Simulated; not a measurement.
# Charge state −1 of Pb_Mg in MgF2 (P4_2/mnm), part 2 of 2

Aim: the structure, spin and electronic states of Pb_Mg in MgF2 (P4_2/mnm) with charge −1. The model is a cell of 72 host atoms with 1 Mg taken out and 1 Pb put in.

Plane-wave PAW DFT, PBEsol; relaxation and single points of a defect supercell at fixed charge in a uniform background.

So far: The starting structure; Geometry, PBEsol.

**3. Levels and charges at this geometry**

Level of this step: plane-wave PAW DFT, PBEsol; single point of a charged defect supercell on the structure relaxed with PBEsol; PAW set soft_1.

The relaxed structure is kept and the sampling changed to a 2×2×2 shifted mesh. This run also reports how far each state near the gap is spread, and the spin density at the nuclei.

The sampling is now a 2×2×2 shifted mesh.

The input, qm1_M1.point/input.yaml:

```yaml
crystal:
  checkpoint: "../qm1_M1.relax.run"
  host: checkpoint
total_charge: -1
basis:
  ecutwfc: 420
  xc_grid: 2
hamiltonian:
  xc: pbesol
  pseudopotentials: { kind: paw, paw: { folder: soft_1 }, xc_functional: pbe }
kpoints:
  mp_grid: { grid: [2, 2, 2], shift: [0.5, 0.5, 0.5] }
magnetization:
  spin_polarized: true
  initial_magnetization: 1
  spin_locking: { lock_magnetization: hard }
scf:
  occupations: { method: fermi_dirac, width: 0.01 }
  max_iter: 80
output:
  forces: true
  eigenvalues: true
  charged_corrections:
    epsilon: [2.03, 2.03, 2.06]
    static_epsilon: [5.73, 5.73, 4.84]
    defect_position: [0.5, 0.5, 0.666667]
  eigenstates: { localisation: true }
  populations: true
  efg: {}
  band_densities: [{ bands: [v1, v1] }, { bands: [c1, c1] }]
  write_density: true
  write_potential: true
  volumetric_format: npy
  elf: true
checkpoint:
  read: "../qm1_M1.relax.run"
  write: "../qm1_M1.point.run"
  compress: false
  write_wavefunctions: false
  write_every: 100000
```

Launch:

```console
dft run input.yaml --threads 4 --pin off --max-ram 7536MiB --backend cpu --events-out ev --progress --plain --runs-dir out
```

Numbers of over 12 decimals in the logs are rounded to 6 here.

What it wrote:

```text
[...]
crystal.checkpoint: the structure is that of <dir>, a `relax` run, at its step 19: its result, under pbesol at a charge of -1 e; 72 atoms read, 0 with a starting moment; crystal.structure_sha256 for this input is
Pb: output.efg is read without spin–orbit coupling, which moves field gradients at and beside such atoms by some per cent and up to a factor of two; PAW files take it under magnetization.noncollinear and magnetization.spin_orbit
[...]
Crystal: 72 atoms, lattice volume = 791.292 Å³
Basis set: ecut = 420 eV, 15483 PW (Γ), exchange–correlation on 128×128×128 points (8 copies of the dense FFT grid, shifted against one another)
Bands: 363, of which v1, the nominal top of the filled ones, is band 291 counted from 1 (290 counted from 0)
Symmetry: 1 space group operations
[...]
k-points: 4 of 8 (time reversal used)
[...]
Starting moments: Σ|m| = 1 μB on 72 of 72 sites; this step starts from the density that it was given
[...]
SCF iter   6: F=-94260.939582 eV  HF=-94260.939582 eV  |F-HF|=1.79e-8  |Δ(HF+E_count)|=   1.17e-7  Δρ=1.23e-6 (↑1.23e-6 ↓1.20e-6)  dr2=2.74e-8  dr2_m=1.86e-10  M=1.000 μB ∫|m|=1.030 μB  ethr=1.72e-11  ⟨swp⟩=13.2  Hψ=20097  notcnv=0
SCF 1 converged in 6 iterations: F = -94260.939582 eV  dr2 = 2.74e-8
[...]
SCF converged after 6 iterations
Stability checked in part: among states of this total moment the steps that led to this state did not find it unstable. No probe was made; neither looks for a lower state of another moment (fixed_total_moment; see scf.lower_state_search)
Magnetization: 1.0000 μB (291.0000 up, 290.0000 down)
Absolute magnetization: 1.0349 μB (∫|ρ↑−ρ↓|, with the PAW one-centre terms)
[...]
Per-site moments (μB) at R_I (Å): [(0.000240747, 0.816435), (0.000155483, 0.812502), (0.000659308, 0.816435), [... 69 left out ...]
Free energy (F): -94260.939582 eV
[...]
Internal energy: -94260.939582 eV  (E = F + TS)
E sigma→0 (E₀):  -94260.939582 eV
Fermi energy:    9.548347 (↑ 9.641559, ↓ 7.111643) eV
[...]
--- Forces (eV/Å), atoms counted from 1 ---
  atom   1  Mg     0.00081706     0.00120116    -0.00572055
  atom   2  Mg     0.00085930    -0.00189261    -0.00243977
  [... 12 atoms left out ...]
  atom  15  F      0.00303112    -0.02857205    -0.01244941
  [... 12 atoms left out ...]
  atom  28  F     -0.00353233     0.00807391    -0.02790364
  [... 5 atoms left out ...]
  atom  34  F      0.01859271    -0.00596865     0.00535742
  [... 13 atoms left out ...]
  atom  48  F     -0.01943485    -0.00532674    -0.01902869
  [... 2 atoms left out ...]
  atom  51  F      0.02136694     0.00062895    -0.00673333
  [... 2 atoms left out ...]
  atom  54  F     -0.00577579     0.02185542     0.03069490
  [... 1 atom left out ...]
  atom  56  Mg     0.00443084    -0.01828347    -0.00544310
  [... 5 atoms left out ...]
  atom  62  Mg    -0.00248343     0.01102428     0.00192437
  [... 5 atoms left out ...]
  atom  68  Pb     0.01952455     0.00590362     0.00509370
  [... 2 atoms left out ...]
  atom  71  F     -0.01046752    -0.01104568     0.00601979
  [... 1 atom left out ...]
  max |Σ_I F_I| component: 1.12e-5 eV/Å
--- PAW observables at the nuclei: V_zz in 10²¹ V/m², potentials from the cell's mean, atoms counted from 1 ---
  [... 28 lines on atoms farther from the defect left out ...]
  atom  15  F  V_zz =    -3.530306   η = 0.7652   by run symmetry: allowed
            electrostatic potential = -736.323067 V   contact ρ = 3115.923052 e/Å³   contact ρ_s (e/Å³): all electrons +0.070657, valence +0.101717
  [... 24 lines on atoms farther from the defect left out ...]
  atom  28  F  V_zz =    +5.371860   η = 0.6238   by run symmetry: allowed
[...]
atom  34  F  V_zz =    +5.633885   η = 0.3776   by run symmetry: allowed
[...]
atom  48  F  V_zz =    +4.716544   η = 0.5930   by run symmetry: allowed
[...]
atom  51  F  V_zz =    -4.483188   η = 0.3289   by run symmetry: allowed
[...]
atom  54  F  V_zz =    +4.493380   η = 0.8286   by run symmetry: allowed
[...]
atom  56  Mg V_zz =    -1.301534   η = 0.7050   by run symmetry: allowed
[...]
atom  62  Mg V_zz =    +1.205545   η = 0.9114   by run symmetry: allowed
[...]
atom  68  Pb V_zz =  -110.831675   η = 0.0491   by run symmetry: allowed
[...]
atom  71  F  V_zz =    -4.271094   η = 0.6353   by run symmetry: allowed
[...]
F Makov-Payne    = n/a  (the rows are of the electrons' constant alone; dft place-levels tells what screens the charge)
[...]
--- Band table (eV; the first three rows and the last of 8) ---
[...]
[... further k-points left out ...]
--- Löwdin populations: 72 sites ---
  site symbol       q [e]    m [muB]
     0     Mg      8.3483     0.0016
     1     Mg      8.3471     0.0011
  [... 12 atoms left out ...]
    14      F      7.6888     0.0094
  [... 12 atoms left out ...]
    27      F      7.7222     0.0119
  [... 5 atoms left out ...]
    33      F      7.7437     0.0228
  [... 13 atoms left out ...]
    47      F      7.7056     0.0175
  [... 2 atoms left out ...]
    50      F      7.7697     0.0045
  [... 2 atoms left out ...]
    53      F      7.6967     0.0067
  [... 1 atom left out ...]
    55     Mg      8.3465     0.0012
  [... 5 atoms left out ...]
    61     Mg      8.3473     0.0009
  [... 5 atoms left out ...]
    67     Pb     13.5053     0.7095
  [... 2 atoms left out ...]
    70      F      7.7170     0.0185
  [... 1 atom left out ...]
  spilling = 0.004322 (of n_electrons = 581.000000)
--- Band densities, each state counted as filled ---
  window                                       electrons  max residual (eV)  cut levels
  bands: [v1, v1]                    1.000000 + 1.000000             4.8e-4           0
  bands: [c1, c1]                    1.000000 + 1.000000             4.8e-4           0
```

Wall time 3.8 min (4 threads of Arm Neoverse V1, shared host); peak memory 5.3 GiB; 15 min of CPU time.

In the SCF lines HF is the Harris–Foulkes energy and dr2 the Hartree energy of the density residual, in eV; the loop may stop once dr2 is under the threshold and the program's other checks hold. Hψ counts applications of the Hamiltonian.

Under PBEsol at a 2×2×2 shifted mesh the largest force component on this structure is 0.03 eV/Å.

From eigenstates.tsv, first k-point; energies on the run's zero. The participation number counts the atoms that a state is spread over, of 72; bands count from 0.

```csv
spin,band,energy (eV),occupation,participation,largest share on,share
down,284,2.328,1.00,9.3,F48,0.26
down,285,2.363,1.00,11.7,F34,0.22
down,286,2.427,1.00,6.5,F28,0.34
down,287,2.477,1.00,9.7,F34,0.22
down,288,2.582,1.00,4.3,F34,0.46
down,289,4.361,1.00,5.9,Pb68,0.32
down,290,9.893,0.00,17.0,Pb68,0.20
down,291,10.247,0.00,16.7,Pb68,0.21
down,292,10.607,0.00,12.5,Pb68,0.23
down,293,11.031,0.00,13.7,Pb68,0.23
down,294,11.581,0.00,50.2,F11,0.04
up,285,2.336,1.00,12.4,F39,0.17
up,286,2.410,1.00,7.0,F28,0.33
up,287,2.456,1.00,9.8,F34,0.21
up,288,2.556,1.00,5.0,F34,0.42
up,289,4.195,1.00,6.3,Pb68,0.30
up,290,9.229,1.00,6.1,Pb68,0.37
up,291,10.058,0.00,32.2,Pb68,0.13
up,292,10.459,0.00,12.5,Pb68,0.24
up,293,10.840,0.00,14.2,Pb68,0.22
up,294,11.540,0.00,52.0,F10,0.04
up,295,11.602,0.00,54.3,Pb68,0.05
```

Under PBEsol at the first k-point of a 2×2×2 shifted mesh, the highest filled state is spin up, spread over 6 of 72 atoms, and the lowest empty one, 0.66 eV above it, is spin down, spread over 17 of 72 atoms.

Valence electrons by atom (Löwdin), nearest atoms first, with the excess over far atoms of the same element, which can also hold differences between inequivalent host sites (the log counts sites from 0):

```csv
atom,distance from the centre (Å),electrons,excess
Pb68,0.38,13.505,-
F71,2.22,7.717,-0.061
F28,2.31,7.722,-0.056
F15,2.39,7.689,-0.089
F34,2.39,7.744,-0.034
F54,2.49,7.697,-0.081
F48,2.57,7.706,-0.073
Mg56,3.13,8.347,-0.002
```

The largest moments in the atoms' spheres: Pb68 0.08, F34 0.02, F48 0.02, F71 0.02, F53 0.02, F28 0.01 μB.

Isotropic hyperfine couplings from the contact spin densities (Fermi contact term with core polarisation, no dipolar part), the largest:

```csv
atom,isotope,distance from the centre (Å),contact spin density (e/Å³),A (MHz)
F53,19F,3.72,0.981,611.5
F34,19F,2.39,0.809,504.4
F71,19F,2.22,0.627,391.1
F48,19F,2.57,0.476,297.1
Pb68,207Pb,0.38,-1.89,-265.2
F10,19F,4.14,0.414,258.2
F28,19F,2.31,0.338,210.7
F51,19F,3.52,0.235,146.8
F16,19F,4.09,0.225,140.2
F33,19F,3.54,0.175,109.2
```

Spin density in the ab plane at fractional z = 0.667, through the centre, with atoms of Mg and F and Pb within 0.45 Å of it.

Values in units of 1e-2 e/Å³, 13 rows by 16 columns, each cell a mean:
```
0.0 0.0 0.0 0.0 0.0 0.0 0.0 0.0 0.1 0.1 0.1 0.1 0.0 0.0 0.0 0.0
0.0 0.0 0.0 0.0 0.0 0.2 0.2 0.0 0.1 0.1 0.0 0.0 0.0 0.2 0.0 0.0
0.0 0.0 0.0 0.0 0.0 0.4 0.2 0.1 0.1 0.1 0.0 0.1 0.0 0.1 0.0 0.0
0.0 0.0 0.0 0.0 0.1 0.2 0.5 0.7 0.5 0.1 0.8 0.4 0.3 0.1 0.0 0.0
0.0 0.0 0.2 0.2 0.2 0.8 2.1 3.7 3.2 0.7 5.2 1.1 0.2 0.1 0.0 0.0
0.0 0.0 0.0 0.0 0.2 1.4 5.0 8.9 7.0 2.5 0.1 0.0 0.0 0.0 0.0 0.0
0.0 0.0 0.0 0.0 0.1 0.9 2.9 2.4 3.1 0.1 0.0 0.0 0.0 0.0 0.0 0.0
0.0 0.0 0.0 0.3 1.1 0.0 0.1 0.4 3.8 1.8 1.9 0.6 0.1 0.1 0.1 0.1
0.0 0.0 0.0 0.1 2.5 1.4 0.8 3.8 6.7 6.9 3.8 1.2 0.2 1.3 0.0 0.1
0.0 0.0 0.0 0.0 0.2 0.1 1.0 3.0 4.3 3.3 1.5 0.5 0.1 0.1 0.0 0.0
0.0 0.0 0.0 0.0 0.0 0.1 0.5 1.1 1.2 0.5 4.5 0.9 0.0 0.1 0.0 0.0
0.0 0.0 0.1 0.0 0.0 0.1 0.2 0.4 0.3 0.1 1.6 0.4 0.2 0.1 0.0 0.0
0.0 0.0 0.0 0.0 0.0 0.1 0.1 0.1 0.1 0.1 0.2 0.2 0.1 0.1 0.0 0.0
```
Columns run along a (9.3 Å), rows up along b (9.3 Å). Atoms in or near the plane, at fractional coordinates: Mg at (0.00, 0.00), F at (0.29, 0.36), F at (0.15, 0.14), Mg at (0.00, 0.50), F at (0.35, 0.85), F at (0.15, 0.65), Mg at (0.50, 0.00), F at (0.85, 0.35), F at (0.67, 0.14), Pb at (0.51, 0.46), F at (0.85, 0.86), F at (0.68, 0.66).

ELF in the ab plane at fractional z = 0.667, through the centre, with atoms of Mg and F and Pb within 0.45 Å of it. It is the smooth field of the valence electrons, not physical close to the nuclei.

Ten even steps from '_' (0.01) to '@' (0.80), each cell a mean:
```
::--__________..----....------__________..====::..--
::..________::**@@@@##::..::__________::**@@@@%%--..
____________++@@@@@@@@##..____________==@@@@%%@@%%::
____________++@@%%##@@%%--____________==@@%%##@@@@==
____________--%%@@@@@@##::________..__..**@@@@@@##::
____--++++::..--##%%##--______::++**++::..++##**--__
__==%%@@@@%%--__..::..______..**@@@@@@##::__....____
..**@@@@%%@@##::________..__..##@@##%%@@**__________
__**@@%%##@@%%::____..--==--..++@@%%@@@@++__________
__::##@@@@@@**..____--****++--::**@@@@%%--__________
--::::**##++..____..==**++++++--::--==--________..--
..--..__..________..==++--..--++--..____________::--
----________--==--..--==..____++++::____..----....--
::..______==%%@@%%==::==::__..++++::__..**%%@@##::..
________..%%@@%%@@%%::--++====++==::__==@@@@@@@@##..
________..%%@@##%%@@--::++******++..__==@@%%##@@%%--
__________++%%@@@@##::..++####++::..__::%%@@@@@@##::
____..::::..--****==....==++--....::..__--##%%##==__
__--**%%%%++..__..______......--**%%##--__..::..____
__**@@@@@@@@**..____________::##@@@@@@%%--__________
__**@@%%##@@%%::____________--@@@@##%%@@++__________
__--%%@@@@@@**..____________..##@@@@@@@@==__________
--..--##%%##--________..----::..##%%%%++..________--
..--....::..__________::::..--....::::__________::--
```
Columns run along a (9.3 Å), rows up along b (9.3 Å). Atoms in or near the plane, at fractional coordinates: Mg at (0.00, 0.00), F at (0.29, 0.36), F at (0.15, 0.14), Mg at (0.00, 0.50), F at (0.35, 0.85), F at (0.15, 0.65), Mg at (0.50, 0.00), F at (0.85, 0.35), F at (0.67, 0.14), Pb at (0.51, 0.46), F at (0.85, 0.86), F at (0.68, 0.66).

Valence density in the ab plane at fractional z = 0.667, through the centre, with atoms of Mg and F and Pb within 0.45 Å of it. It is the smooth field of the valence electrons, not physical close to the nuclei.

Values in e/Å³, 13 rows by 16 columns, each cell a mean:
```
 7  0  0  0  0  1  0  3  6  0  0  0  0  1  1  4
 0  0  0  0  1  7  4  0  0  0  0  0  1  8  4  0
 0  0  0  0  1  4  2  0  0  0  0  0  1  3  2  0
 0  1  2  1  0  0  0  0  0  0  3  3  0  0  0  0
 0  2  9  3  0  0  0  0  0  1  6  6  1  0  0  0
 3  1  1  0  0  0  0  1  1  1  1  0  0  0  0  2
15  1  0  0  0  0  1  3  6  2  0  0  0  0  0  8
 1  0  0  1  3  2  1  3  4  2  0  0  0  3  1  1
 0  0  0  1  8  4  0  0  0  0  0  0  1  8  4  0
 0  0  0  0  1  0  0  0  0  0  0  0  0  1  1  0
 0  1  6  2  0  0  0  0  0  1  4  3  0  0  0  0
 0  2  7  2  0  0  0  0  0  1  6  4  0  0  0  0
11  1  0  0  0  0  0  7 12  1  0  0  0  0  0  6
```
Columns run along a (9.3 Å), rows up along b (9.3 Å). Atoms in or near the plane, at fractional coordinates: Mg at (0.00, 0.00), F at (0.29, 0.36), F at (0.15, 0.14), Mg at (0.00, 0.50), F at (0.35, 0.85), F at (0.15, 0.65), Mg at (0.50, 0.00), F at (0.85, 0.35), F at (0.67, 0.14), Pb at (0.51, 0.46), F at (0.85, 0.86), F at (0.68, 0.66).

From the caveats of place-levels on the PBEsol run of this state at a 2×2×2 shifted mesh, each cut to its opening words:

- charge −1 (1 μB): it parts from the run at its places by a charge that spreads by about 1.6 Å along one vector (1.6 Å or more is wide), by its potential at epsilon [2.03, 2.03, [...]
- charge −1 (1 μB): a band-filling correction moves a carrier to the host's band edge, which changes its energy by -0.199 eV
- charge −1 (1 μB): its alignment with the host at atomic sites is doubtful: the mean over the far sites moves by +0.0549 eV from their farther parts to their nearer, more than [...]
- charge −1 (1 μB): its displacements don't fall off away from the defect: farther atoms stand 0.034 Å off the host's places

**4. Results**

| Quantity | Value |
| --- | --- |
| charge | −1 |
| total moment | 1.00 μB, locked in the input |
| energy gained in the first finished relaxation of this state as set up | 7.53 eV, from the randomly displaced start |
| largest displacement from the ideal sites | 0.71 Å |
| neighbours of Pb68 | F 2.30, F 2.35, F 2.41, F 2.42, F 2.50, F 2.63 Å |
| move of Pb68 off its site | 0.38 Å |
| highest filled state at the first k-point | spin up, spread over 6 of 72 atoms |
| lowest empty state at the first k-point | 0.66 eV above it, spin down, spread over 17 of 72 atoms |

In words: At charge −1 the cell relaxes by 7.53 eV from its start (a figure that depends in part on that start) in its first finished relaxation; after the last one (PBEsol) atoms stand up to 0.71 Å from the ideal sites; at the first k-point the highest filled state is spread over 6 of 72 atoms and the lowest empty one lies 0.66 eV above it. place-levels (PBEsol) holds charge −1 at 1 μB, and puts (0/−1) at 7.33 eV (with band filling) above the valence top, with a gap of 6.89 eV. The energy fell by 7.534 eV from the randomly displaced start; against the sites as typed, F48 ends farthest off, by 0.71 Å, once the mean shift is taken out. Against a neutral run at the same places, place-levels reads the difference in charge as wide (1.65 Å where it is widest against the cell, wide from 1.61 Å); the carrier so read can be that of either run. Under PBEsol at a 2×2×2 shifted mesh, the place-levels run that reads this state adds a band-filling term of -0.20 eV, which it does where it finds carriers beyond a band edge of the host. Keep in mind: PBEsol makes the gap too small and tends to spread out bound carriers; spin–orbit coupling, which can matter with heavy atoms, is left out.

[Logs are printed without paths, hosts, clocks, repeated set-up lines and the standing remarks that a program may print on its own settings, such as how far it seeks lower states.]

[Hosts, paths, dates, database ids (printed as entryN), source tags and the programs' standing remarks are cut or masked in the printed files.]

[A defect's name tells the site on which it was built; relaxed atoms can leave that site.]

[For some hosts the program warned that the k-mesh of the response run may be too coarse for force constants and the static dielectric constant; such warnings are not shown here.]
